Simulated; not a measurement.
# CeBRh3 (Pm-3m): phonon-mediated transition temperature, part 2 of 2

Aim: the phonon-mediated transition temperature of CeBRh3 (Pm-3m) at ambient pressure, over a range of μ*. The cell shown first is a relaxed one, from steps not shown here.

DFT PBEsol, scalar-relativistic, plane waves, PAW, the trivalent lanthanide norm-conserving with 4f in the core; PAW set nc+soft_1.

So far, log mean phonon energy ħω_log (meV): step 2 (resistivity: q 2×2×2, k 6×6×6, scattering 8×8×8) 15.6.

### 3. Electron–phonon run: scattering mesh 12×12×12

The next rung changes the scattering mesh, which samples the Fermi surface.

File input.yaml:

```yaml
crystal:
  lattice:
    - [4.2315271803, 0.0, 0.0]
    - [0.0, 4.2315271803, 0.0]
    - [0.0, 0.0, 4.2315271803]
  atoms:
    - { symbol: Ce, position: [0.0, 0.0, 0.0] }
    - { symbol: B, position: [0.5, 0.5, 0.5] }
    - { symbol: Rh, position: [0.0, 0.5, 0.5] }
    - { symbol: Rh, position: [0.5, 0.0, 0.5] }
    - { symbol: Rh, position: [0.5, 0.5, 0.0] }
kpoints:
  mp_grid: { grid: [6, 6, 6] }
hamiltonian:
  xc: pbesol
  pseudopotentials:
    kind: paw
    paw:
      Ce: "pseudopotentials/pbe/nc/lanthanide_3plus/Ce.nc.paw"
      folder: soft_1
    xc_functional: pbe
scf:
  occupations: { method: methfessel_paxton, width: 0.2 }
output:
  eigenvalues: true
phonons:
  method: dfpt
  qmesh: [2, 2, 2]
  temperatures: { t_max: 1000, t_step: 50 }
  qpath:
    path:
      - [[0.0, 0.0, 0.0], [0.0, 0.5, 0.0], [0.5, 0.5, 0.0], [0.0, 0.0, 0.0], [0.5, 0.5, 0.5], [0.0, 0.5, 0.0]]
      - [[0.5, 0.5, 0.5], [0.5, 0.5, 0.0]]
    npoints: 10
  electrical_resistivity:
    mesh: [12, 12, 12]
    temperatures: [20.0, 50.0, 80.0, 100.0, 150.0, 200.0, 273.0, 300.0, 400.0, 500.0, 600.0, 800.0]
  superconductivity: { mesh: [12, 12, 12] }
```

Run with:

```sh
$ dft run input.yaml --threads 8 --pin off --max-ram 20480MiB --backend cpu --events-out ev --progress --plain --runs-dir out
```

Numbers of over 12 decimals in the logs are rounded to 6 here.

What it wrote:

```text
[...]
Crystal: 5 atoms, lattice volume = 75.769 Å³
Basis set: ecut = 653.07327 eV, 2897 PW (Γ), exchange–correlation on 72×72×72 points (8 copies of the dense FFT grid, shifted against one another)
Bands: 39, of which v1, the nominal top of the filled ones, is band 33 counted from 1 (32 counted from 0)
Symmetry: 48 space group operations
k-points: 20 of 216
[...]
SCF iter   1: F=—  HF=-20150.946115 eV  |F-HF|=—  |Δ(HF+E_count)|=         —  Δρ=2.05e-1  dr2=4.82e1  ethr=3.10e-3  ⟨swp⟩=4.9  Hψ=2478  notcnv=0
[...]
SCF iter  11: F=-20142.711101 eV  HF=-20142.711101 eV  |F-HF|=0.00e0  |Δ(HF+E_count)|=  7.28e-12  S|Δr|=    0.00e0  Δρ=5.60e-8  dr2=2.44e-12  ethr=1.00e-12  ⟨swp⟩=10.1  Hψ=3725  notcnv=0
SCF 1 converged in 11 iterations: F = -20142.711101 eV  dr2 = 2.44e-12
[...]
NSCF: frozen V_eff on 20 k-points
[...]
SCF iter   1: F=—  HF=-20150.946115 eV  |F-HF|=—  |Δ(HF+E_count)|=         —  Δρ=2.05e-1  dr2=4.82e1  ethr=3.10e-3  ⟨swp⟩=4.9  Hψ=2478  notcnv=0
[...]
SCF iter  11: F=-20142.711101 eV  HF=-20142.711101 eV  |F-HF|=0.00e0  |Δ(HF+E_count)|=  7.28e-12  S|Δr|=    0.00e0  Δρ=5.56e-8  dr2=2.40e-12  ethr=1.00e-12  ⟨swp⟩=2.5  Hψ=1518  notcnv=0
SCF 2 converged in 11 iterations: F = -20142.711101 eV  dr2 = 2.40e-12
[...]
SCF converged after 11 iterations
[...]
Free energy (F): -20142.711101 eV
[...]
Internal energy: -20142.700529 eV  (E = F + TS)
E sigma→0 (E₀):  -20142.708458 eV
Entropy (-TS):   -0.010572 eV (-2.114 meV/atom)
Fermi energy:    17.897375 eV
[...]
--- Band table (eV; the first three rows and the last of 20) ---
  k-point 0: bands = [... 29 lower, 17.3745, 17.3745, 18.1263, 18.1607, 18.1607, 18.1607, 21.5391, 21.5391, ... 2 higher]
  k-point 1: bands = [... 29 lower, 16.7023, 17.6545, 17.9362, 18.1613, 18.8850, 18.8850, 21.4207, 21.9649, ... 2 higher]
  k-point 2: bands = [... 29 lower, 16.6920, 17.2038, 17.4458, 18.1623, 19.5317, 19.5317, 21.1496, 21.9758, ... 2 higher]
  k-point 19: bands = [... 29 lower, 17.9894, 17.9894, 17.9894, 19.9241, 19.9241, 19.9241, 20.6561, 20.6561, ... 2 higher]
[...]
ASR residual: 1.795e-5 → 0.000e0 eV/Å²; symmetrization residual: 1.010e-6 eV/Å²
  ASR residual per site (eV/Å²): 4.35e-6 9.65e-6 1.79e-5 1.79e-5 1.79e-5
[...]
--- Phonons (arbitrary-q DFPT): 4 irreducible q on the 2×2×2 mesh ---
[...]
interpolated dispersion: 62 rows × 15 modes
[...]
--- Electrical resistivity: potentials and phonons of a 2×2×2 supercell ---
[...]
at the Fermi level of each mesh (of a tensor a third of its trace):
[...]
12×12×12                     2.1100              3.9529    0.2585    0.2871          15.524
          6×6×6                     2.2925              3.9960    0.3095    0.3621          15.512
          3×3×3                     3.7746              4.0655    0.1617    0.6491          19.562
  resistivity on the deck's mesh, µΩ·cm:
[...]
20.00     3.1223e-2              no     3.1223e-2     3.1223e-2     3.1223e-2       6.4710e-2         3.2737e-2
     50.00      1.1332e0              no      1.1332e0      1.1332e0      1.1332e0        1.4488e0          1.0674e0
     80.00      3.3956e0              no      3.3956e0      3.3956e0      3.3956e0        3.7394e0          3.1326e0
    100.00      4.9953e0              no      4.9953e0      4.9953e0      4.9953e0        5.3105e0          4.5937e0
    150.00      8.8386e0              no      8.8386e0      8.8386e0      8.8386e0        9.1593e0          8.1236e0
    200.00      1.2557e1              no      1.2557e1      1.2557e1      1.2557e1        1.2963e1          1.1557e1
    273.00      1.7926e1              no      1.7926e1      1.7926e1      1.7926e1        1.8527e1          1.6533e1
    300.00      1.9899e1              no      1.9899e1      1.9899e1      1.9899e1        2.0592e1          1.8363e1
    400.00      2.7100e1              no      2.7100e1      2.7100e1      2.7100e1        2.8264e1          2.5064e1
    500.00      3.3974e1              no      3.3974e1      3.3974e1      3.3974e1        3.5944e1          3.1419e1
    600.00      4.0334e1              no      4.0334e1      4.0334e1      4.0334e1        4.3609e1          3.7263e1
    800.00      5.0950e1              no      5.0950e1      5.0950e1      5.0950e1        5.8853e1          4.6771e1
[...]
vibrations of 8 cells: unjudged by the run; compare a larger repeat
[...]
--- Superconductivity: potentials and phonons of a 2×2×2 supercell ---
           mesh         λ    ħω_log (meV)  μ* declared at (meV)
       12×12×12    0.2585          15.524               23.343
          6×6×6    0.3095          15.512               22.873
          3×3×3    0.1617          19.562               31.917
  λ by the species' shares of the modes' patterns: Ce 0.0566, B 0.0202, Rh 0.1817
[...]
0.08      0.056         0.056    none_found    none_found    none_found    none_found     none_found
      0.10      0.015         0.016    none_found    none_found    none_found    none_found     none_found
      0.12      0.003         0.003    none_found    none_found    none_found    none_found     none_found
      0.13      0.001         0.001    none_found    none_found    none_found    none_found     none_found
      0.14      0.000         0.000    none_found    none_found    none_found    none_found     none_found
      0.16      0.000         0.000    none_found    none_found    none_found    none_found     none_found
      0.20      0.000         0.000    none_found    none_found    none_found    none_found     none_found
  none_found: no transition down to 0.1 K
[...]
vibrations of 8 cells: unjudged by the run; compare a larger repeat
[...]
```

Run time: 4.4 min. Hardware: 8 threads of Arm Neoverse V1, shared host; peak memory 3.5 GiB; 33 min of CPU time.

Numbers from this step:

| Item | Value |
| --- | --- |
| resistivity at 300 K | 19.9 μΩ cm |
| coupling constant λ | 0.2585 |
| density of states at the Fermi level | 2.11 states/eV a spin and cell |
| log mean phonon energy ħω_log | 15.52 meV |
| transport coupling constant λ_tr | 0.2871, 0.2871, 0.2871 (xx, yy, zz) |
| Drude plasma energy | 3.953, 3.953, 3.953 eV (xx, yy, zz) |
| resistivity times mean free path | 12.33, 12.33, 12.33 × 10⁻¹⁶ Ω m² (xx, yy, zz) |
| second-moment phonon energy ħω₂ | 23.34 meV |

An empty cell: under 1 mK by a formula, or no transition down to the floor of the Eliashberg search. Transition temperatures:

```csv
μ*,McMillan Tc (K),Allen–Dynes Tc (K)
0.08,0.0557,0.0562
0.1,0.0154,0.0155
0.12,0.00258,0.0026
0.13,-,-
0.14,-,-
0.16,-,-
0.2,-,-
```

The Eliashberg function α²F by phonon energy; read off at these points:

```csv
phonon energy (meV),α²F,α²F tr
0.3,0,0
2.0,3.0e-4,1.0e-4
4.4,0.0033,0.0019
6.1,0.0101,0.0077
8.5,0.032,0.0336
10.2,0.120,0.137
10.8,0.133,0.159
12.6,0.0599,0.0708
13.7,0.111,0.113
14.3,0.105,0.104
16.1,0.0637,0.0595
17.8,0.404,0.554
18.4,0.295,0.362
20.1,0.0431,0.0588
21.3,0.131,0.156
22.5,0.0131,0.0092
24.2,0.013,0.0122
26.6,0.0068,0.0065
28.3,0.0032,0.0021
30.1,0,0
32.4,0,0
34.2,0,0
36.5,0,0
38.3,0,0
40.6,0,0
42.3,0,0
44.7,0,0
46.4,0,0
48.2,0,0
50.5,0,0
52.3,0,0
54.6,0,0
56.4,0,0
58.7,0,0
60.4,0.011,0.0126
62.2,0.0103,0.01
64.5,0.0168,0.0149
66.3,0.0211,0.0187
68.6,0.0308,0.0252
70.4,0.0346,0.0281
72.7,0.0606,0.0466
73.9,0.175,0.139
74.5,0.119,0.0954
```

The Eliashberg function α²F has structure finer than the step of the table below, so its rows give means over 5 meV, whole bins alone (the curve runs from 0.292 to 74.5 meV). Peaks (meV: height): α²F 10.8: 0.133, 17.8: 0.404, 21.3: 0.131, 73.9: 0.175; Ce 10.8: 0.0512, 14.3: 0.0417, 21.3: 0.0668; B 73.9: 0.175; Rh 17.8: 0.392.

Table of Eliashberg function α²F by phonon energy; means over each step:

```csv
phonon energy (meV),α²F,Ce,B,Rh
5,0.00707,0.00218,1.6e-4,0.00472
10,0.0740,0.0267,0.00132,0.0459
15,0.110,0.0209,0.00246,0.0868
20,0.155,0.0255,0.00105,0.129
25,0.0100,2.2e-4,1.8e-4,0.00961
30,0.00141,0,1.1e-5,0.00141
35,0,0,0,0
40,0,0,0,0
45,0,0,0,0
50,0,0,0,0
55,0,0,0,0
60,0.00489,0,0.00442,4.4e-4
65,0.0198,0,0.0187,0.00109
70,0.0424,2.5e-5,0.0415,9.1e-4
```

### 4. Summary of results

| Property | Result |
| --- | --- |
| meshes | q 2×2×2, k 6×6×6, scattering 12×12×12 |
| coupling constant λ | 0.259 |
| log mean phonon energy ħω_log | 15.5 meV |
| Allen–Dynes Tc at μ* = 0.1 | 0.0155 K |

In words: In the last run (PBEsol, q 2×2×2, k 6×6×6, scattering 12×12×12), with λ = 0.26 and ħω_log = 15.5 meV, Tc at μ* = 0.13 is under 1 mK by the formulas. In that run Allen and Dynes's formula gives no transition above 0.05 K at μ* = 0.10 or more. By the run's own test λ is not converged in the fine mesh: it moves by 20 % between the two finest. The run's transport test calls it not converged in the mesh; ρ(300 K) moves by 18 % in the component that moves most. These meshes are coarse. Over the runs, λ takes the values 0.264 and 0.259, in the order shown. In this family the pairing and the mass enhancement may come from spin or valence fluctuations and not from phonons. μ* is a typed number, phonons are harmonic, and spin fluctuations are left out; at μ* = 0.13 McMillan's formula turns 1 % in λ into about 24 % in Tc.

[Logs are printed without paths, hosts, clocks, repeated set-up lines and the standing remarks that a program may print on its own settings, such as how far it seeks lower states.]

[Hosts, paths, dates, database ids (printed as entryN), source tags and the programs' standing remarks are cut or masked in the printed files.]
